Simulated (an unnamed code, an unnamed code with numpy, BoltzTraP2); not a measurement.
# Band extrema and thermoelectric coefficients of VO2F, part 3 of 4

How do electrons and holes move in VO2F? Find the band edges, their curvature and the transport coefficients against doping.

unnamed code; DFT PBEsol, scalar-relativistic, plane waves, PAW.

So far. Step 6 (Band mesh and path): On this path the gap is indirect, 2.60 eV, with the valence top between M2 and D and the conduction bottom at V2. The least direct gap is 2.99 eV. Step 9 (Effective masses): The refined gap is 2.602 eV, within a few meV of the value on the ground-state mesh.

### 10. Transport from the interpolated bands

Boltzmann transport with one relaxation time: doping only moves the chemical potential, and τ drops out of the Seebeck and Hall coefficients.

This step: DFT PBEsol, scalar-relativistic, plane waves, PAW (unnamed code with numpy post-processing).

This step gave:

```yaml
hole_density_of_states_mass_at_300_k: 8.29 m_e, all valleys
electron_density_of_states_mass_at_300_k: 5.22 m_e, all valleys; rough where light
gap_used: 2.602 eV
```

Rigid bands, constant relaxation time; rows that the mesh does not resolve are left out. Transport, by row, the first 40 of 48 rows:

```csv
T (K),"doping (cm^-3, + holes)",mu - E_VBM (eV),S x (uV/K),S y (uV/K),S z (uV/K),sigma/tau x (1/(Ω m s)),sigma/tau y (1/(Ω m s)),sigma/tau z (1/(Ω m s)),kappa_e/tau x (W/(m K s)),kappa_e/tau y (W/(m K s)),kappa_e/tau z (W/(m K s)),S² sigma/tau x (W/(m K² s)),S² sigma/tau y (W/(m K² s)),S² sigma/tau z (W/(m K² s)),"R_H, B along z (cm³/C)",Lorenz number (1e-8 V²/K²),conductivity mass (m_e),minority/majority carriers,mean S with tau ~ 1/DOS (uV/K)
300,-1.00e21,2.678,-82.3,-92.3,-73.7,1.11e18,3.54e19,5.46e18,5.77e12,2.15e14,2.82e13,7.52e9,3.01e11,2.97e10,-0.00611,1.98,2.02,6.20e-46,-70.1
300,-3.00e20,2.615,-169.3,-182,-165.1,3.94e17,1.11e19,1.94e18,1.69e12,5.65e13,8.29e12,1.13e10,3.67e11,5.29e10,-0.0203,1.65,1.89,2.40e-44,-163.5
300,-1.00e20,2.578,-259.5,-274.3,-257.2,1.37e17,3.73e18,6.75e17,5.44e11,1.78e13,2.67e12,9.22e9,2.80e11,4.47e10,-0.0609,1.54,1.86,2.90e-43,-256.3
300,-3.00e19,2.544,-361.7,-377.5,-360.3,4.17e16,1.12e18,2.05e17,1.61e11,5.21e12,7.87e11,5.46e9,1.60e11,2.67e10,-0.203,1.5,1.85,3.60e-42,-359.5
300,-1.00e19,2.515,-456,-472,-454.8,1.40e16,3.74e17,6.88e16,5.33e10,1.73e12,2.61e11,2.90e9,8.34e10,1.42e10,-0.609,1.49,1.85,3.40e-41,-454
300,-3.00e18,2.483,-559.6,-575.7,-558.4,4.19e15,1.12e17,2.06e16,1.60e10,5.16e11,7.82e10,1.31e9,3.72e10,6.44e9,-2.03,1.48,1.85,3.80e-40,-557.7
300,-1.00e18,2.455,-654.2,-670.3,-653.1,1.40e15,3.75e16,6.89e15,5.32e9,1.72e11,2.60e10,5.98e8,1.68e10,2.94e9,-6.09,1.48,1.85,3.40e-39,-652.3
300,-1.00e17,2.396,-852.6,-868.8,-851.5,1.40e14,3.75e15,6.89e14,5.31e8,1.72e10,2.60e9,1.02e8,2.83e9,4.99e8,-60.9,1.48,1.85,3.40e-37,-850.8
300,1.00e17,0.2248,894.7,927.2,916.4,3.46e14,1.26e15,1.77e15,1.63e9,4.93e9,8.35e9,2.77e8,1.08e9,1.48e9,60.9,1.47,2.51,3.40e-37,921.4
300,1.00e18,0.1653,696.2,728.8,718,3.46e15,1.26e16,1.77e16,1.63e10,4.93e10,8.35e10,1.68e9,6.69e9,9.11e9,6.09,1.47,2.51,3.40e-39,723
300,3.00e18,0.1369,601.6,634.1,623.4,1.04e16,3.78e16,5.30e16,4.90e10,1.48e11,2.51e11,3.75e9,1.52e10,2.06e10,2.03,1.47,2.51,3.80e-40,628.3
300,1.00e19,0.1056,498,530.4,519.7,3.46e16,1.26e17,1.77e17,1.64e11,4.93e11,8.36e11,8.57e9,3.54e10,4.77e10,0.609,1.48,2.51,3.40e-41,524.6
300,3.00e19,0.0768,403.6,435.7,425.2,1.04e17,3.78e17,5.30e17,4.92e11,1.48e12,2.52e12,1.69e10,7.17e10,9.58e10,0.203,1.48,2.51,3.70e-42,430
300,1.00e20,0.0444,300.9,331.9,322,3.46e17,1.25e18,1.77e18,1.66e12,4.98e12,8.48e12,3.13e10,1.38e11,1.83e11,0.0608,1.5,2.51,3.20e-43,326.5
300,3.00e20,0.0123,209.5,237.4,229.1,1.04e18,3.72e18,5.29e18,5.13e12,1.53e13,2.62e13,4.54e10,2.10e11,2.78e11,0.0202,1.55,2.52,3.10e-44,232.5
300,1.00e21,-0.0326,120.1,135.1,134.1,3.43e18,1.18e19,1.76e19,1.88e13,5.40e13,9.59e13,4.95e10,2.16e11,3.16e11,0.006,1.71,2.57,1.60e-45,131.7
600,-1.00e21,2.657,-135.2,-160,-120,8.83e17,3.36e19,4.32e18,6.47e12,3.94e14,3.13e13,1.61e10,8.60e11,6.23e10,-0.00622,1.85,2.18,6.70e-23,-118.9
600,-3.00e20,2.571,-233.5,-255.3,-221.4,3.08e17,1.04e19,1.51e18,1.97e12,1.10e14,9.56e12,1.68e10,6.78e11,7.40e10,-0.0207,1.66,2.07,1.20e-21,-219.4
600,-1.00e20,2.507,-326.6,-348,-315.6,1.07e17,3.50e18,5.24e17,6.56e11,3.59e13,3.18e12,1.14e10,4.24e11,5.21e10,-0.0621,1.6,2.05,1.20e-20,-313.6
600,-3.00e19,2.442,-429.9,-451.2,-419.2,3.24e16,1.05e18,1.59e17,1.96e11,1.07e13,9.53e11,5.99e9,2.14e11,2.80e10,-0.207,1.58,2.04,1.40e-19,-417.2
600,-1.00e19,2.385,-524.4,-545.7,-513.8,1.08e16,3.51e17,5.33e16,6.54e10,3.55e12,3.17e11,2.98e9,1.05e11,1.41e10,-0.621,1.58,2.03,1.30e-18,-511.9
600,-3.00e18,2.322,-628.1,-649.3,-617.6,3.26e15,1.06e17,1.60e16,1.96e10,1.06e12,9.52e10,1.28e9,4.45e10,6.10e9,-2.07,1.57,2.03,1.40e-17,-615.6
600,-1.00e18,2.265,-722.8,-744,-712.2,1.09e15,3.52e16,5.34e15,6.54e9,3.54e11,3.17e10,5.67e8,1.95e10,2.71e9,-6.21,1.57,2.03,1.30e-16,-710.3
600,-1.00e17,2.146,-921.2,-942.4,-910.7,1.09e14,3.52e15,5.34e14,6.54e8,3.54e10,3.17e9,92200000,3.12e9,4.43e8,-62.1,1.57,2.03,1.30e-14,-908.7
600,1.00e17,0.4931,978,978.4,990.8,3.38e14,1.05e15,1.73e15,3.02e9,6.49e9,1.54e10,3.24e8,1.00e9,1.70e9,59.3,1.33,2.71,1.30e-14,985.7
600,1.00e18,0.3741,779.6,780,792.4,3.38e15,1.05e16,1.73e16,3.02e10,6.49e10,1.54e11,2.06e9,6.37e9,1.09e10,5.93,1.33,2.71,1.30e-16,787.3
600,3.00e18,0.3172,685,685.3,697.8,1.02e16,3.14e16,5.19e16,9.06e10,1.95e11,4.63e11,4.76e9,1.48e10,2.53e10,1.98,1.33,2.71,1.40e-17,692.6
600,1.00e19,0.2549,581.3,581.5,594.1,3.38e16,1.05e17,1.73e17,3.02e11,6.49e11,1.54e12,1.14e10,3.54e10,6.11e10,0.593,1.33,2.71,1.30e-18,588.9
600,3.00e19,0.1977,486.8,486.8,499.5,1.02e17,3.14e17,5.19e17,9.07e11,1.95e12,4.64e12,2.41e10,7.44e10,1.30e11,0.198,1.34,2.71,1.40e-19,494.3
600,1.00e20,0.1344,383.8,383,396.1,3.38e17,1.04e18,1.73e18,3.03e12,6.51e12,1.55e13,4.98e10,1.53e11,2.71e11,0.0593,1.34,2.72,1.30e-20,390.7
600,3.00e20,0.0743,291.1,288,302.6,1.01e18,3.08e18,5.18e18,9.20e12,1.96e13,4.70e13,8.58e10,2.56e11,4.75e11,0.0197,1.36,2.73,1.30e-21,296.6
600,1.00e21,4.00e-4,194.4,183.6,203.1,3.36e18,9.79e18,1.72e19,3.17e13,6.61e13,1.62e14,1.27e11,3.30e11,7.09e11,0.00586,1.43,2.79,9.40e-23,195.4
900,-1.00e21,2.619,-171.1,-208.1,-156.3,6.89e17,3.18e19,3.36e18,8.01e12,5.13e14,3.90e13,2.02e10,1.38e12,8.21e10,-0.00628,1.74,2.36,4.80e-15,-155.2
900,-3.00e20,2.507,-271.8,-305.8,-257.8,2.36e17,9.78e18,1.15e18,2.35e12,1.52e14,1.15e13,1.74e10,9.15e11,7.66e10,-0.021,1.65,2.27,6.90e-14,-256.3
900,-1.00e20,2.416,-365.6,-398.8,-352.1,8.15e16,3.28e18,3.99e17,7.79e11,5.02e13,3.79e12,1.09e10,5.23e11,4.94e10,-0.0631,1.62,2.25,6.60e-13,-350.4
900,-3.00e19,2.32,-469.1,-502,-455.7,2.48e16,9.88e17,1.21e17,2.33e11,1.50e13,1.13e12,5.45e9,2.49e11,2.52e10,-0.21,1.61,2.24,7.60e-12,-454
900,-1.00e19,2.235,-563.7,-596.5,-550.3,8.28e15,3.30e17,4.05e16,7.77e10,5.01e12,3.78e11,2.63e9,1.17e11,1.23e10,-0.631,1.6,2.23,6.90e-11,-548.6
900,-3.00e18,2.141,-667.4,-700.2,-654.1,2.49e15,9.89e16,1.22e16,2.33e10,1.50e12,1.13e11,1.11e9,4.85e10,5.21e9,-2.1,1.6,2.23,7.60e-10,-652.4
900,-1.00e18,2.056,-762.1,-794.9,-748.7,8.29e14,3.30e16,4.06e15,7.77e9,5.00e11,3.78e10,4.82e8,2.08e10,2.28e9,-6.31,1.6,2.23,6.90e-9,-747
900,-1.00e17,1.877,-960.5,-993.3,-947.1,8.29e13,3.30e15,4.06e14,7.79e8,5.00e10,3.79e9,76500000,3.25e9,3.64e8,-63.1,1.6,2.23,6.90e-7,-945.5
```

Mean of the diagonal. Table of Seebeck coefficient by p-type doping:

```csv
p-type doping (cm^-3),300 K (μV/K),600 K (μV/K),900 K (μV/K)
1.0e17,913,982,1022
1.0e18,714,784,823
3.0e18,620,689,729
1.0e19,516,586,625
3.0e19,422,491,530
1.0e20,318,388,427
3.0e20,225,294,333
1.0e21,130,194,231
```

The density of states has structure finer than the step of the table below, so its rows give means over 0.1 eV, whole bins alone (the curve runs from -1.5 to 4.1 eV). Peaks (eV: height): -1.28: 6.92, -1.10: 9.65, -0.16: 3.08, 3.18: 5.7, 3.42: 6.42, 3.64: 5.26.

Density of states against energy, zero at the valence-band maximum; means over each step:

```csv
energy (eV),density of states (states/eV/cell)
-1.4,5.17
-1.3,5.89
-1.2,6.23
-1.1,7.45
-1.0,3.63
-0.9,2.34
-0.8,2.10
-0.7,1.65
-0.6,1.60
-0.5,1.66
-0.4,1.93
-0.3,2.29
-0.2,2.45
-0.1,2.27
0.0,0.833
0.1,0
0.2,0
0.3,0
0.4,0
0.5,0
0.6,0
0.7,0
0.8,0
0.9,0
1.0,0
1.1,0
1.2,0
1.3,0
1.4,0
1.5,0
1.6,0
1.7,0
1.8,0
1.9,0
2.0,0
2.1,0
2.2,0
2.3,0
2.4,0
2.5,0
2.6,0.378
2.7,1.02
2.8,1.55
2.9,2.18
3.0,2.92
3.1,4.24
3.2,4.96
3.3,4.26
3.4,5.06
3.5,2.77
3.6,4.64
3.7,3.62
3.8,2.20
3.9,0.214
4.0,0.00340
```

Settings: bands on 10×10×8 points, 1249 star functions (5 a point), sums on 63×63×50; no shift of the gap.

The thermal density-of-states mass of electrons, 5.2 mₑ, differs from 7.0 mₑ from the curvature and the valley count: the parabola holds only over less than kT, as along a flat, narrow band, or the sum near the edge is coarse.

### 11. The same bands in BoltzTraP2

A public code on the same bands checks the own sums.

This step: DFT PBEsol, scalar-relativistic, plane waves, PAW; rigid bands, constant relaxation time (BoltzTraP2 26.3.1).

Started as:

```
$ btp2 -vv -n 2 interpolate -m 5 -e -0.12 -E 0.12 boltztrap.boltztrap
$ btp2 -vv -n 2 integrate interpolation.bt2 300:801:250
```

Numbers of over 12 decimals in the logs are rounded to 6 here.

What it wrote:

```text
[... loader messages cut ...]
INFO    │ successfully loaded a VASP calculation
INFO    │ Fermi energy: 0.068524
INFO    │ Number of independent second-order linear response tensors: 4
INFO    │ Nvalence (before BANDANA) = 32.0
INFO    │ BANDANA output
INFO    │ 12 -0.075668 -0.031360 True
INFO    │ 13 -0.048040 -0.020397 True
INFO    │ 14 -0.033819 -0.013963 True
INFO    │ 15 -0.017723 0.020250 True
INFO    │ 16 0.116364 0.147965 True
INFO    │ 17 0.127195 0.163077 True
INFO    │ 18 0.171747 0.218333 True
INFO    │ 19 0.185996 0.241128 True
INFO    │ Nvalence (after BANDANA chops off low and high lying bands) = 8.0
INFO    │ there are 227 irreducible k points in the input
INFO    │ 1135 irreducible k points have been requested
INFO    │ 4 unique rotations
INFO    │ 4540 total k points in the sphere
INFO    │ 1170 irreducible k points have been generated
INFO    │ the interpolation took 0.053 s
INFO    │ about to save the results to <dir>
INFO    │ saving the results took 0.0247 s
INFO    │ successfully loaded a BT2 calculation
INFO    │ Fermi energy: 0.068524
INFO    │ sucessfully loaded interpolation.bt2
INFO    │ rebuilding the bands took 0.104 s
INFO    │ computing the DOS took 0.0416 s
INFO    │ smoothing the DOS took 0.000392 s
INFO    │ Temperatures: [300. 550. 800.]
INFO    │ Fermi level from DFT: 0.068524
INFO    │ Refined Fermi level: 0.068597
INFO    │ Intrinsic chemical potential for each T: [0.06859661 0.06859661 0.06859661]
INFO    │ Chemical potentials: [-5.21888077e-02 -5.17142088e-02 -5.12396099e-02 -5.07650110e-02
INFO    │  ...
INFO    │ computing the FD moments took 0.111 s
INFO    │ trace output file: interpolation.trace
INFO    │ conductivity/seebeck output file: interpolation.condtens
INFO    │ Hall coefficient output file: interpolation.halltens
INFO    │ JSON output file: interpolation.btj
```

Elapsed: 2.4 s, on 2 threads of Intel Xeon 6975P-C (Granite Rapids), shared host; peak memory 0.56 GiB.

(Continued in part 4 of 4.)

[Launcher and loader lines and one remark on files are left out of these logs.]

[Logs are printed without paths, hosts, clocks, repeated set-up lines and the standing remarks that a program may print on its own settings, such as how far it seeks lower states.]

[Hosts, paths, dates, database ids (printed as entryN), source tags and the programs' standing remarks are cut or masked in the printed files.]
